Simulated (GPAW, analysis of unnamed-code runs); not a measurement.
# A hop of Be in Be2C (Fm-3m), charge 0 (GPAW), part 3 of 3

Wanted: path and barrier of a jump of Be in Be2C (Fm-3m) at charge 0. The case: V_Be hop (3.1 Å), in a cell of 48 host atoms with 1 Be taken out.

GPAW 26.7.0; GPAW plane-wave PAW DFT, PBE; nudged elastic band between two relaxed defect structures.

So far: The starting structure; Relaxation of the start point, charge 0; Relaxation of the end point, charge 0.

### 3. Relaxation of the end point, charge 0 (continued)

Level of this step: GPAW plane-wave PAW DFT, PBE; relaxation of all atoms of a defect supercell (GPAW).

The steps of the relaxation:

| step | energy less that of the first step (eV) |
| --- | --- |
| 0 | 0.0000 |
| 1 | -0.7005 |
| 2 | -1.5533 |
| 3 | -1.6292 |
| 4 | -1.7759 |
| 5 | -1.7847 |
| 6 | -1.8017 |
| 7 | -1.8034 |
| 8 | -1.8052 |
| 9 | -1.8061 |
| 10 | -1.8067 |
| 11 | -1.8070 |
| 12 | -1.8072 |

The atoms that moved most (Å):

| atom | dx | dy | dz | length |
| --- | --- | --- | --- | --- |
| Be18 | -0.203 | 0.008 | -0.008 | 0.203 |
| Be22 | -0.001 | 0.010 | -0.194 | 0.194 |
| Be23 | 0.179 | -0.006 | -0.006 | 0.179 |
| Be29 | 0.000 | 0.175 | -0.001 | 0.175 |
| Be16 | 0.133 | 0.000 | 0.002 | 0.133 |
| Be26 | -0.009 | 0.130 | -0.004 | 0.130 |
| C38 | 0.072 | 0.059 | 0.070 | 0.116 |
| Be28 | -0.014 | 0.010 | 0.112 | 0.113 |

Neighbours of Be2 at the end:

```csv
atom,distance (Å)
C38,1.814
C34,1.881
C43,1.890
C37,1.914
Be27,2.132
Be18,2.146
Be23,2.154
Be21,2.196
Be26,2.214
Be17,2.217
```

Numbers from this step:

| Property | Result |
| --- | --- |
| highest filled level | 8.389 eV |
| lowest empty level | 8.582 eV |
| r.m.s. move of the farther half of the atoms | 0.05150 Å |
| largest move from the ideal geometry of this structure, a common shift of the far atoms taken out | 0.2001 Å |

The relaxation gained 1.807 eV and ended with a largest force component of 0.013 eV/Å. The end lies within 1 meV of the start.

### 4. Nudged elastic band, charge 0

3 movable images are laid between the ends by interpolation. Each image feels the true force across the path and a spring force along it. The highest image is set to climb to the top of the path.

This step: GPAW plane-wave PAW DFT, PBE; nudged elastic band between two relaxed defect structures.

File run.py:

```python
import numpy as np
from ase.io import read, write
from ase.mep import NEB
from ase.optimize import BFGS
from ase.parallel import parprint
from gpaw import GPAW, PW

start, end = read('start.xyz'), read('end.xyz')
images = [start] + [start.copy() for i in range(3)] + [end]
for i, atoms in enumerate(images):
    atoms.calc = GPAW(mode=PW(520),
                      xc='PBE',
                      kpts={'size': (1, 1, 1), 'gamma': True},
                      occupations={'name': 'fermi-dirac', 'width': 0.001},
                      nbands=71,
                      convergence={'density': 1e-05, 'forces': 0.001},
                      maxiter=150,
                      symmetry='off',
                      txt=f'image{i}.txt')
neb = NEB(images, k=0.1, climb=True, method='improvedtangent')
neb.interpolate(method='idpp', mic=True)
start.get_forces(); end.get_forces()
opt = BFGS(neb, trajectory='neb.traj', logfile='-')
done = opt.run(fmax=0.05, steps=45)
parprint('Converged:', done)
energies = np.array([a.get_potential_energy() for a in images])
parprint('Energies less the start (eV):', (energies - energies[0]).round(4))
parprint(f'Barrier: {energies.max() - energies[0]:.4f} eV forward, {energies.max() - energies[-1]:.4f} eV backward')
```

File start.xyz:

```xyz
47
Lattice="-4.347858724248592 4.347858724248589 4.347858724248576 4.347858724248585 -4.347858724248603 4.347858724248576 4.347858724248594 4.3478587242486135 -4.347858724248576" Properties=species:S:1:pos:R:3 pbc="T T T"
Be       1.11333056       1.10360832      -1.05819727
Be       1.11302330      -1.09435248       1.13732755
[... 14 atom lines left out ...]
Be       3.24958961       1.09972737      -0.96850473
Be       3.24804736      -0.88720431       1.07663456
[... 2 atom lines left out ...]
Be       1.20624420       1.09931297       1.07821593
[... 5 atom lines left out ...]
Be       3.24896361       1.10077738       3.06382941
Be      -3.25551845       3.29281809       3.26895443
[... 3 atom lines left out ...]
C        0.01854659       0.00743306       0.01810845
[... 1 atom line left out ...]
C        4.40961845      -0.05996239      -0.05388720
[... 2 atom lines left out ...]
C        2.11702857       2.23222218      -0.05512243
C        2.11763593      -0.06087288       2.23828596
[... 6 atom lines left out ...]
C       -2.16763787       2.19310551       4.35546534
[... 1 atom line left out ...]
C        2.17966679       2.17016204       4.33211954
```

File end.xyz:

```xyz
47
Lattice="-4.347858724248592 4.347858724248589 4.347858724248576 4.347858724248585 -4.347858724248603 4.347858724248576 4.347858724248594 4.3478587242486135 -4.347858724248576" Properties=species:S:1:pos:R:3 pbc="T T T"
Be       1.05994953       1.04996082      -1.05671667
Be       3.25851303       1.04907428       1.13808077
[... 14 atom lines left out ...]
Be       3.21903951       1.07016518      -1.07824519
Be       3.05177964      -1.08586783       1.07786901
[... 2 atom lines left out ...]
Be       1.06525534       0.95994788       1.07964416
[... 5 atom lines left out ...]
Be       3.25574215       1.10688775       3.26918256
Be      -3.28247671       3.26096505       3.38280658
[... 3 atom lines left out ...]
C       -0.06865247       0.04695243      -0.05397995
[... 1 atom line left out ...]
C        4.31947404      -0.01685122       0.00901722
[... 2 atom lines left out ...]
C        2.15704885       2.14467206       0.01956757
C        2.22483886       0.04471706       2.23941791
[... 6 atom lines left out ...]
C       -2.12224474       2.10020939       4.29529711
[... 1 atom line left out ...]
C        2.18160085       2.16860217       4.36728673
```

Launch:

```console
OMP_NUM_THREADS=1 mpirun -n 8 gpaw python run.py > stdout
```

What it wrote:

```text
[shortened: banners, details of potentials and solvers, and blank lines are left out]
Step          Energy          fmax
BFGS:    0     -262.103191        4.775895
BFGS:    1     -262.838540        3.489244
BFGS:    2     -263.639970        1.209887
BFGS:    3     -263.778895        1.010704
BFGS:    4     -264.004905        0.554989
BFGS:    5     -264.051035        0.666434
BFGS:    6     -264.119458        0.471693
BFGS:    7     -264.149039        0.265945
BFGS:    8     -264.162501        0.222600
BFGS:    9     -264.169003        0.221417
BFGS:   10     -264.175457        0.144047
BFGS:   11     -264.178872        0.124695
BFGS:   12     -264.181004        0.098794
BFGS:   13     -264.182848        0.093067
BFGS:   14     -264.184279        0.046335
Converged: True
Energies less the start (eV): [0.     1.3301 3.0215 1.3354 0.    ]
Barrier: 3.0215 eV forward, 3.0215 eV backward
```

Images along the path:

```csv
image,path (Å),energy (eV),"Be2: x, y, z (Å)"
0,0.000,0.0000,"1.113, -1.094, 1.137"
1,0.888,1.3301,"1.563, -0.629, 0.752"
2,1.878,3.0215,"2.180, -0.016, 0.432"
3,2.865,1.3354,"2.792, 0.600, 0.751"
4,3.752,0.0000,"3.259, 1.049, 1.138"
```

Numbers from this step:

```
barrier forward  : 3.022 eV
barrier backward : 3.022 eV
end less start   : 1.38e-5 eV
hop length       : 3.033 Å
```

The band met its tolerance of 0.05 eV/Å after 15 iterations, with image 2 on top (the start counts as 0). Be2, which moves farthest between the ends, has 4 C at 1.81 to 1.91 Å nearest at the start and 1 C at 1.78 Å and 2 Be at 1.83 to 1.86 Å at the top.

### 5. Outcome

- barrier forward: 3.02 eV
- barrier backward: 3.02 eV
- end less start: 0.00 eV
- hop length: 3.03 Å
- band iterations, as the log counts them: 15

What this shows: The top of the band lies 3.02 eV above the start and 3.02 eV above the end, which are alike in energy and neighbours. With an assumed prefactor of 1e13 per second it gives one hop a second along this one path at about 1170 K; whether such hops link up through the crystal wasn't checked. The order of the top as a saddle was not checked for all atoms, so a bent path could be lower. What this leaves open: sampling at the zone centre alone can move energies of charged and open-shell states by tenths of an eV or more in cells of this size; periodic copies of the defect are only 7.5 Å apart.

[Logs are printed without paths, hosts, clocks, repeated set-up lines and the standing remarks that a program may print on its own settings, such as how far it seeks lower states.]

[Hosts, paths, dates, database ids (printed as entryN), source tags and the programs' standing remarks are cut or masked in the printed files.]
